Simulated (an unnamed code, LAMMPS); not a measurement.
# Glassy 79TiO2-21SiO2 (mol %) (99 atoms): where an added charge goes

Does an extra electron or hole in glassy 79TiO2-21SiO2 (mol %) (99 atoms) stay spread out, or do the atoms trap it?

Main program and level: unnamed code; Kohn-Sham DFT, PBE, PAW (set soft_2), plane waves.

## Step 1: Set-up

The cell holds 99 atoms: 26 Ti, 7 Si and 66 O. Cell: a = 11.048 Å, b = 11.048 Å, c = 11.048 Å, α = 90.0°, β = 90.0°, γ = 90.0°. 99 atoms (26 Ti, 7 Si, 66 O) placed at random at 3.23 g/cm³, melted at 4000 K for 10 ps at fixed volume with the Morse and Coulomb pair potential with partial charges (Pedone, Malavasi, Menziani, Cormack and Segre, J. Phys. Chem. B 110, 11780 (2006)). Quenched from 4000 K to 300 K at 50 K/ps and fixed volume, held 10 ps at zero pressure.

Limits known from the start: The quench rate of 50 K/ps is many orders above laboratory rates, so the cell is likely richer in defects and strain than a real sample. The network of bonds at the start is that of the classical potential that made the cell, and needn't be the one that DFT or experiment would give. Sampling is at Γ alone, for a cell whose shortest periodic width is 11 Å.

## Step 2: Single point at the start

A single point comes first, to see the forces before anything moves.

The input, input.yaml:

```yaml
crystal:
  lattice:
    - [11.04811, 0.0, 0.0]
    - [0.0, 11.04811, 0.0]
    - [0.0, 0.0, 11.04811]
  atoms:
    - { symbol: Ti, position: [0.25399, 0.72667, 0.08172] }
    - { symbol: Ti, position: [0.22996, 0.52334, 0.8766] }
    - { symbol: Ti, position: [0.78581, 0.75026, 0.0179] }
    - { symbol: Ti, position: [0.45934, 0.67364, 0.72533] }
    - { symbol: Ti, position: [0.48307, 0.23908, 0.1526] }
    - { symbol: Ti, position: [0.41948, 0.51092, 0.26047] }
    - { symbol: Ti, position: [0.13029, 0.3695, 0.27622] }
    - { symbol: Ti, position: [0.19859, 0.28661, 0.01554] }
    - { symbol: Ti, position: [0.9772, 0.63895, 0.2467] }
    - { symbol: Ti, position: [0.95506, 0.21999, 0.84009] }
    - { symbol: Ti, position: [0.32431, 0.95038, 0.74123] }
    - { symbol: Ti, position: [0.02663, 0.92206, 0.82275] }
    - { symbol: Ti, position: [0.1715, 0.16781, 0.49128] }
    - { symbol: Ti, position: [0.69707, 0.002, 0.82627] }
    - { symbol: Ti, position: [0.67889, 0.89975, 0.31024] }
    - { symbol: Ti, position: [0.01467, 0.76409, 0.52224] }
    - { symbol: Ti, position: [0.81357, 0.22339, 0.12338] }
    - { symbol: Ti, position: [0.56019, 0.51084, 0.99445] }
    - { symbol: Ti, position: [0.02184, 0.44876, 0.59806] }
    - { symbol: Ti, position: [0.33158, 0.76527, 0.46147] }
    - { symbol: Ti, position: [0.48714, 0.94307, 0.05709] }
    - { symbol: Ti, position: [0.29629, 0.99987, 0.25405] }
    - { symbol: Ti, position: [0.7222, 0.52444, 0.65942] }
    - { symbol: Ti, position: [0.33974, 0.23806, 0.75696] }
    - { symbol: Ti, position: [0.99102, 0.94107, 0.14697] }
    - { symbol: Ti, position: [0.89482, 0.01945, 0.49426] }
    - { symbol: Si, position: [0.6905, 0.60566, 0.36789] }
    - { symbol: Si, position: [0.31583, 0.49193, 0.54087] }
    - { symbol: Si, position: [0.95985, 0.62034, 0.83259] }
    - { symbol: Si, position: [0.63237, 0.29685, 0.80343] }
    - { symbol: Si, position: [0.52936, 0.29214, 0.45258] }
    - { symbol: Si, position: [0.82324, 0.29884, 0.42661] }
    - { symbol: Si, position: [0.54091, 0.02675, 0.5556] }
    - { symbol: O, position: [0.18469, 0.44848, 0.55625] }
    - { symbol: O, position: [0.35614, 0.26055, 0.04414] }
    - { symbol: O, position: [0.00783, 0.6081, 0.5663] }
    - { symbol: O, position: [0.98906, 0.7595, 0.78685] }
    - { symbol: O, position: [0.34966, 0.56254, 0.67028] }
    - { symbol: O, position: [0.41737, 0.06413, 0.16109] }
    - { symbol: O, position: [0.04878, 0.06563, 0.50961] }
    - { symbol: O, position: [0.85025, 0.55663, 0.74963] }
    - { symbol: O, position: [0.33537, 0.59641, 0.43011] }
    - { symbol: O, position: [0.88609, 0.07835, 0.12846] }
    - { symbol: O, position: [0.40226, 0.81417, 0.79228] }
    - { symbol: O, position: [0.49346, 0.2797, 0.76227] }
    - { symbol: O, position: [0.89918, 0.3927, 0.49438] }
    - { symbol: O, position: [0.07954, 0.53865, 0.80357] }
    - { symbol: O, position: [0.69157, 0.37161, 0.69473] }
    - { symbol: O, position: [0.18493, 0.78392, 0.53423] }
    - { symbol: O, position: [0.60862, 0.61308, 0.73887] }
    - { symbol: O, position: [0.34854, 0.86078, 0.06622] }
    - { symbol: O, position: [0.42473, 0.55174, 0.90498] }
    - { symbol: O, position: [0.8361, 0.16896, 0.49482] }
    - { symbol: O, position: [0.75998, 0.86916, 0.90307] }
    - { symbol: O, position: [0.5702, 0.98541, 0.93062] }
    - { symbol: O, position: [0.66978, 0.74383, 0.33926] }
    - { symbol: O, position: [0.49271, 0.26774, 0.31517] }
    - { symbol: O, position: [0.21754, 0.68617, 0.93004] }
    - { symbol: O, position: [0.65605, 0.64472, 0.02241] }
    - { symbol: O, position: [0.12163, 0.27256, 0.15171] }
    - { symbol: O, position: [0.92826, 0.05795, 0.79934] }
    - { symbol: O, position: [0.8482, 0.29322, 0.27478] }
    - { symbol: O, position: [0.81723, 0.96356, 0.36598] }
    - { symbol: O, position: [0.58581, 0.96498, 0.43189] }
    - { symbol: O, position: [0.45732, 0.74155, 0.57157] }
    - { symbol: O, position: [0.41267, 0.98158, 0.6054] }
    - { symbol: O, position: [0.25801, 0.11111, 0.36494] }
    - { symbol: O, position: [0.10069, 0.28698, 0.40572] }
    - { symbol: O, position: [0.82033, 0.58856, 0.2842] }
    - { symbol: O, position: [0.1088, 0.71397, 0.15411] }
    - { symbol: O, position: [0.71848, 0.58169, 0.5104] }
    - { symbol: O, position: [0.26496, 0.3614, 0.82891] }
    - { symbol: O, position: [0.36277, 0.63688, 0.17053] }
    - { symbol: O, position: [0.16716, 0.93995, 0.7529] }
    - { symbol: O, position: [0.52772, 0.16975, 0.52576] }
    - { symbol: O, position: [0.2564, 0.21181, 0.62068] }
    - { symbol: O, position: [0.63278, 0.39828, 0.91023] }
    - { symbol: O, position: [0.18874, 0.45604, 0.02414] }
    [... 15 atom lines left out ...]
    - { symbol: O, position: [0.04767, 0.50302, 0.27661] }
    - { symbol: O, position: [0.51906, 0.42731, 0.12396] }
    - { symbol: O, position: [0.86858, 0.27315, 0.97413] }
    - { symbol: O, position: [0.13634, 0.96908, 0.20839] }
    - { symbol: O, position: [0.09929, 0.19971, 0.91565] }
    - { symbol: O, position: [0.56663, 0.54203, 0.32412] }
kpoints:
  mp_grid: { grid: [1, 1, 1] }
hamiltonian:
  xc: pbe
scf:
  occupations: { method: gaussian, width: 0.05 }
output:
  forces: true
```

Started as:

```bash
dft run input.yaml --threads 4 --pin off --max-ram 8192MiB --backend cpu --events-out ev --progress --plain --runs-dir out
```

Numbers of over 12 decimals in the logs are rounded to 6 here.

The program printed:

```text
Engine: dft, aarch64-unknown-linux-gnu
Pseudopotentials: kind: paw
Pseudopotential: Ti, paw, valence charge 12, recommended cutoff 420 eV (normal), Ti.paw
Pseudopotential: Si, paw, valence charge 4, recommended cutoff 420 eV (normal), Si.paw
Pseudopotential: O, paw, valence charge 6, recommended cutoff 420 eV (normal), O.paw
[... 5 lines on functional and potentials left out ...]
Crystal: 99 atoms, lattice volume = 1348.540 Å³
Basis set: ecut = 420 eV, 26193 PW (Γ), exchange–correlation on 150×150×150 points (8 copies of the dense FFT grid, shifted against one another)
Bands: 467, of which v1, the nominal top of the filled ones, is band 368 counted from 1 (367 counted from 0)
Symmetry: 1 space group operations
Space group: P1 (ITA 1), of the structure as read, at distance tolerance 1.1e-4 Å
k-points: 1
[... 7 lines on functional and potentials left out ...]
Initial density: superposition of atomic densities (neutral atoms: chi_scale 0, normalization atom), corrected by the library's trained network
Initial wavefunctions: pseudopotential atomic-orbital guess
Functional: x = pbe(κ = 0.804, μ = 0.219515), c = pbe(β = 0.066725)
SCF iter   1: F=—  HF=-107006.257697 eV  |F-HF|=—  |Δ(HF+E_count)|=         —  Δρ=4.26e-3  dr2=3.19e-1  ethr=1.77e-3  ⟨swp⟩=6.0  Hψ=1788  notcnv=0  defer=41
preconditioner: auto → Resta (q_TF=auto, 2.466 Å⁻¹)  ε∞=6.0  [insulator: Δε(μ)=2.088 eV  Ē_g=10.366 eV  σ=0.050 eV  W_gap=1.00  n_scr=340 (ndim 8)  ℏωp=23.2 eV  f_vac=0.134  D(μ)=0.00/eV (n_scr^D=0)  ε∞_Penn≈6.0]
SCF iter   2: F=—  HF=-107006.230536 eV  |F-HF|=—  |Δ(HF+E_count)|=   2.72e-2  Δρ=2.35e-3  dr2=6.82e-2  ethr=4.34e-5  ⟨swp⟩=2.0  Hψ=726  notcnv=0  defer=86
SCF iter   3: F=—  HF=-107006.228374 eV  |F-HF|=—  |Δ(HF+E_count)|=   2.16e-3  Δρ=1.18e-3  dr2=2.99e-2  ethr=9.27e-6  ⟨swp⟩=2.0  Hψ=612  notcnv=0  defer=45
automatic band count: iteration 3 solves 426 bands in place of 467: the levels show a gap, and the empty bands left out lie too high to hold charge; the band table lists the bands solved (type scf.n_extra_bands for more)
SCF iter   4: F=—  HF=-107006.226975 eV  |F-HF|=—  |Δ(HF+E_count)|=   1.40e-3  Δρ=5.88e-4  dr2=7.02e-3  ethr=4.06e-6  ⟨swp⟩=2.0  Hψ=667  notcnv=0  defer=45
SCF iter   5: F=—  HF=-107006.226271 eV  |F-HF|=—  |Δ(HF+E_count)|=   7.04e-4  Δρ=2.74e-4  dr2=1.30e-3  ethr=9.54e-7  ⟨swp⟩=2.0  Hψ=589  notcnv=0  defer=45
SCF iter   6: F=—  HF=-107006.226370 eV  |F-HF|=—  |Δ(HF+E_count)|=   9.87e-5  Δρ=1.56e-4  dr2=4.03e-4  ethr=1.76e-7  ⟨swp⟩=2.0  Hψ=716  notcnv=0  defer=45
SCF iter   7: F=—  HF=-107006.226408 eV  |F-HF|=—  |Δ(HF+E_count)|=   3.84e-5  Δρ=7.60e-5  dr2=9.14e-5  ethr=5.47e-8  ⟨swp⟩=2.0  Hψ=742  notcnv=0  defer=45
SCF iter   8: F=—  HF=-107006.223806 eV  |F-HF|=—  |Δ(HF+E_count)|=   2.60e-3  Δρ=3.24e-5  dr2=1.59e-5  ethr=1.24e-8  ⟨swp⟩=2.0  Hψ=794  notcnv=0  defer=52
SCF iter   9: F=—  HF=-107006.223815 eV  |F-HF|=—  |Δ(HF+E_count)|=   9.42e-6  Δρ=1.79e-5  dr2=4.97e-6  ethr=2.17e-9  ⟨swp⟩=2.0  Hψ=607  notcnv=0  defer=52
SCF iter  10: F=—  HF=-107006.223817 eV  |F-HF|=—  |Δ(HF+E_count)|=   2.27e-6  Δρ=9.24e-6  dr2=1.35e-6  ethr=6.75e-10  ⟨swp⟩=2.0  Hψ=619  notcnv=0  defer=52
SCF iter  11: F=—  HF=-107006.223818 eV  |F-HF|=—  |Δ(HF+E_count)|=   5.09e-7  Δρ=3.96e-6  dr2=2.40e-7  ethr=1.83e-10  ⟨swp⟩=2.0  Hψ=619  notcnv=0  defer=52
SCF iter  12: F=-107006.223818 eV  HF=-107006.223818 eV  |F-HF|=2.87e-8  |Δ(HF+E_count)|=   1.50e-7  Δρ=2.25e-6  dr2=7.76e-8  ethr=1.36e-11  ⟨swp⟩=4.0  Hψ=1338  notcnv=0
SCF 1 converged in 12 iterations: F = -107006.223818 eV  dr2 = 7.76e-8
  greatest PAW one-centre occupation: 0.999 electrons in one spin orbital (limit 2), on the Ti atom at site 22 (counted from 0), in its partial waves of l = 0
SCF converged after 12 iterations
Free energy (F): -107006.223818 eV
Harris-Foulkes:  -107006.223818 eV  (|F-HF|=2.87e-8)
Internal energy: -107006.223818 eV  (E = F + TS)
E sigma→0 (E₀):  -107006.223818 eV
Fermi energy:    5.929921 eV
--- Per-component energies (eV) ---
  E_band       = -7831.221777
  E_kinetic    = 19032.695061
  E_local      = -63531.646579  (includes V_loc(G=0)·N_el)
  E_nonlocal   = 3432.510899
  E_hartree    = 24868.315879
  E_xc         = -7812.788910
  E_vxc        = -9738.022748  (∫ρ·V_xc dr)
  E_paw        = -41230.941419  (= ΣΔE_a)
  E_vpaw       = -6763.552617  (= ΣTr[D̂ρ^β])
  E_aug_tail   = 0.165568  (compensation charges beyond the density's cutoff)
  E_ewald      = -41764.534318
  E_smearing   = -0.000000  (= −TS)
  E_closure    = -0.000000  (closes the sum)
  Σ components = -107006.223818   (vs F -107006.223818, Δ=0.00e0)
--- Forces (eV/Å), atoms counted from 1 ---
  atom   1  Ti    -1.06461956    -1.46737120    -0.45759890
  atom   2  Ti     1.63146595    -0.13779675     1.58725826
  atom   3  Ti    -0.64865235    -1.09675104    -1.58267410
  atom   4  Ti    -0.44068837     0.07448198    -0.16084891
  atom   5  Ti     2.02440845     0.67235940    -0.33570778
  atom   6  Ti    -0.84745026     0.95672434    -1.41213470
  atom   7  Ti     1.88275247     0.29531089    -0.43798437
  atom   8  Ti     0.55102847     2.04637259    -2.11292291
  atom   9  Ti    -1.38864772     1.81144383    -1.06183040
  atom  10  Ti     0.56103874     0.64844148     0.41083291
  atom  11  Ti     2.24196418    -0.67429482     0.27938484
  atom  12  Ti    -1.94102950    -1.51629447     0.47562248
  atom  13  Ti    -0.14745796    -0.05831836    -0.79722883
  atom  14  Ti    -0.59544331     0.48757395    -1.30778621
[...]
atom  98  O     -0.56063938    -0.40663416    -0.82418318
  atom  99  O      0.50541025    -0.16710862     0.64304247
  max |Σ_I F_I| component: 1.23e-4 eV/Å
```

Run time: 22 s. Hardware: 4 threads of Arm Neoverse V1, shared host; peak memory 1.9 GiB; 82 s of CPU time.

The column dr2 measures how far the density is from self-consistency, as an energy; F and HF (Harris–Foulkes) agree once it is small.

The r.m.s. force at the start is 1.1 eV/Å.

## Step 3: Relaxation

With the cell held, the atoms are moved downhill towards a nearby minimum.

The input, input.yaml:

```yaml
crystal:
  lattice:
    - [11.04811, 0.0, 0.0]
    - [0.0, 11.04811, 0.0]
    - [0.0, 0.0, 11.04811]
  atoms:
    [... the 99 atom lines of step 2 ...]
kpoints:
  mp_grid: { grid: [1, 1, 1] }
hamiltonian:
  xc: pbe
scf:
  occupations: { method: gaussian, width: 0.05 }
output:
  forces: true
relax:
  f_tol: 0.05
  max_steps: 120
```

The program printed:

```text
[...]
Crystal: 99 atoms, lattice volume = 1348.540 Å³
Basis set: ecut = 420 eV, 26193 PW (Γ), exchange–correlation on 150×150×150 points (8 copies of the dense FFT grid, shifted against one another)
Bands: 467, of which v1, the nominal top of the filled ones, is band 368 counted from 1 (367 counted from 0)
Symmetry: 1 space group operations
[...]
k-points: 1
[...]
SCF iter   1: F=—  HF=-107006.257697 eV  |F-HF|=—  |Δ(HF+E_count)|=         —  Δρ=4.26e-3  dr2=3.19e-1  ethr=1.77e-3  ⟨swp⟩=6.0  Hψ=1788  notcnv=0  defer=41
[...]
SCF iter   8: F=-107006.223811 eV  HF=-107006.223806 eV  |F-HF|=5.13e-6  |Δ(HF+E_count)|=   9.53e-6  Δρ=3.19e-5  dr2=1.58e-5  ethr=8.49e-9  ⟨swp⟩=4.0  Hψ=1210  notcnv=0
SCF 1 converged in 8 iterations: F = -107006.223811 eV  dr2 = 1.58e-5
[...]
relax step   1: F+E_penalty+E_count = -107006.22381108 eV  Δ(F+E_penalty+E_count) = +0.000e0 eV  max|allowed force component| = 4.095e0 eV/Å  Δτ_max = 0.0000 Å  (8 SCF iters, dr2 threshold 6.25e-5 eV, accepted)
[...]
relax step   2: F+E_penalty+E_count = -107010.82145482 eV  Δ(F+E_penalty+E_count) = -4.598e0 eV  max|allowed force component| = 2.342e0 eV/Å  Δτ_max = 0.1943 Å  (8 SCF iters, dr2 threshold 1.00e-4 eV, accepted)
[...]
relax step   3: F+E_penalty+E_count = -107012.58004531 eV  Δ(F+E_penalty+E_count) = -1.759e0 eV  max|allowed force component| = 6.525e-1 eV/Å  Δτ_max = 0.1915 Å  (8 SCF iters, dr2 threshold 1.00e-4 eV, accepted)
relax step   4: F+E_penalty+E_count = -107013.21065014 eV  Δ(F+E_penalty+E_count) = -6.306e-1 eV  max|allowed force component| = 4.311e-1 eV/Å  Δτ_max = 0.2000 Å  (8 SCF iters, dr2 threshold 3.30e-5 eV, accepted)
relax step   5: F+E_penalty+E_count = -107013.55816151 eV  Δ(F+E_penalty+E_count) = -3.475e-1 eV  max|allowed force component| = 3.208e-1 eV/Å  Δτ_max = 0.2000 Å  (9 SCF iters, dr2 threshold 1.44e-5 eV, accepted)
relax step   6: F+E_penalty+E_count = -107013.61092871 eV  Δ(F+E_penalty+E_count) = -5.277e-2 eV  max|allowed force component| = 2.867e-1 eV/Å  Δτ_max = 0.0960 Å  (7 SCF iters, dr2 threshold 4.49e-5 eV, accepted)
relax step   7: F+E_penalty+E_count = -107013.62423066 eV  Δ(F+E_penalty+E_count) = -1.330e-2 eV  max|allowed force component| = 1.999e-1 eV/Å  Δτ_max = 0.0387 Å  (6 SCF iters, dr2 threshold 4.55e-5 eV, accepted)
relax step   8: F+E_penalty+E_count = -107013.62896594 eV  Δ(F+E_penalty+E_count) = -4.735e-3 eV  max|allowed force component| = 1.498e-1 eV/Å  Δτ_max = 0.0904 Å  (7 SCF iters, dr2 threshold 1.94e-5 eV, accepted)
relax step   9: F+E_penalty+E_count = -107013.63658290 eV  Δ(F+E_penalty+E_count) = -7.617e-3 eV  max|allowed force component| = 6.436e-2 eV/Å  Δτ_max = 0.0434 Å  (7 SCF iters, dr2 threshold 1.09e-5 eV, accepted)
relax step  10: F+E_penalty+E_count = -107013.62346431 eV  Δ(F+E_penalty+E_count) = +1.312e-2 eV  max|allowed force component| = 1.118e-1 eV/Å  Δτ_max = 0.0736 Å  (11 SCF iters, rejected (line search))
relax step  11: F+E_penalty+E_count = -107013.63147273 eV  Δ(F+E_penalty+E_count) = +5.110e-3 eV  max|allowed force component| = 1.428e-1 eV/Å  Δτ_max = 0.0368 Å  (11 SCF iters, rejected (line search))
[...]
relax step  12: F+E_penalty+E_count = -107013.63871774 eV  Δ(F+E_penalty+E_count) = -2.135e-3 eV  max|allowed force component| = 1.254e-2 eV/Å  Δτ_max = 0.0150 Å  (10 SCF iters, accepted)
SCF converged after 10 iterations
Free energy (F): -107013.638718 eV
[...]
Internal energy: -107013.638718 eV  (E = F + TS)
E sigma→0 (E₀):  -107013.638718 eV
Fermi energy:    5.870621 eV
[...]
--- Forces (eV/Å), atoms counted from 1 ---
  atom   1  Ti     0.00797817     0.00305327     0.00221360
  atom   2  Ti    -0.00046831    -0.00838647    -0.00194691
  atom   3  Ti    -0.00189997    -0.00586086    -0.00390871
  atom   4  Ti     0.00682224     0.00936930    -0.00014644
  atom   5  Ti     0.00498900    -0.00209549     0.00554481
  atom   6  Ti     0.00070229    -0.00772641     0.00540445
  atom   7  Ti     0.00406441    -0.00528525     0.00965485
  atom   8  Ti    -0.00046240    -0.00180156    -0.00108312
  atom   9  Ti    -0.00230933    -0.00106360    -0.00152959
  atom  10  Ti    -0.00319465    -0.00470622     0.00318043
  atom  11  Ti     0.00286902     0.00600666     0.00494267
  atom  12  Ti     0.00626528    -0.00140864    -0.00112675
  atom  13  Ti     0.00614098     0.00129001     0.00730909
  atom  14  Ti    -0.00189836     0.00667158    -0.00180631
[...]
atom  98  O     -0.00374553    -0.00503106    -0.00306549
  atom  99  O     -0.00432208     0.00071958    -0.00354823
  max |Σ_I F_I| component: 1.71e-4 eV/Å
--- Relaxed structure (12 steps of the walk, 10 accepted, 0 SCFs on fresh bases) ---
  F+E_penalty+E_count = -107013.63871774 eV   max|allowed force component| = 1.254e-2 eV/Å
  atoms:
    - { symbol: Ti, position: [0.247177, 0.740028, 0.093583] }
    - { symbol: Ti, position: [0.245222, 0.525796, 0.884849] }
    - { symbol: Ti, position: [0.789750, 0.748121, -0.00115429] }
    - { symbol: Ti, position: [0.454712, 0.678130, 0.725690] }
[...]
- { symbol: O, position: [0.563062, 0.547832, 0.327839] }
```

Elapsed: 3.2 min, on 4 threads; peak memory 1.9 GiB.

The relaxation converged after 12 steps, 7.41 eV below its start, with a largest force component of 0.013 eV/Å.

[end of part 1 of 4]

[Logs are printed without paths, hosts, clocks, repeated set-up lines and the standing remarks that a program may print on its own settings, such as how far it seeks lower states.]

[Hosts, paths, dates, database ids (printed as entryN), source tags and the programs' standing remarks are cut or masked in the printed files.]
